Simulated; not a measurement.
Records of electronic-structure calculations.

```json
{"subject": "Tc of Te2Pt (P-3m1) from its phonons", "lattice_ang": [[4.0917, 0.0, 0.0], [-2.0459, 3.5435, 0.0], [0.0, 0.0, 5.3534]], "atoms": [["Te", 0.3333, 0.6667, 0.2542], ["Te", 0.6667, 0.3333, 0.7458], ["Pt", 0.0, 0.0, 1.0]], "method": "DFT PBE, scalar-relativistic, plane waves, PAW", "program": "unnamed code", "settings_of_one_run": "cutoff 420 eV, 9×9×6 k-mesh, Methfessel-Paxton occupations, smearing width 0.2 eV, 12×12×8 scattering mesh, 3×3×2 q-mesh", "cost": "8 runs, 14 min in all on 8 threads of Arm Neoverse V2, shared host (the runs of this entry)", "notes": "The program’s warnings: phonon interpolation lacks quadrupole term. The resistivity is not converged: the component that moves most changes by 45 % between the two finest meshes at 300 K. No spin–orbit coupling, which matters for Pt. By the run’s own test λ is not converged in the fine mesh: it moves by 25 % between the two finest. The run’s transport test calls it not converged in the mesh; ρ(300 K) moves by 45 % in the component that moves most. μ* is a typed number, phonons are harmonic, and spin fluctuations are left out; at μ* = 0.13 McMillan’s formula turns 1 % in λ into about 11 % in Tc.", "results": {"meshes": "q 3×3×2, k 9×9×6, scattering 12×12×8", "coupling_constant_lambda": "0.341", "log_mean_phonon_energy_omega_log": "11.0 meV", "allen_dynes_tc_at_mu_star_0p1": "0.19 K", "allen_dynes_tc_at_mu_star_0p13": "0.0541 K", "anisotropic_eliashberg_tc_at_mu_star_0p1": "0.193 K"}}
```

[Logs are printed without paths, hosts, clocks, repeated set-up lines and the standing remarks that a program may print on its own settings, such as how far it seeks lower states.]

[Hosts, paths, dates, database ids (printed as entryN), source tags and the programs' standing remarks are cut or masked in the printed files.]
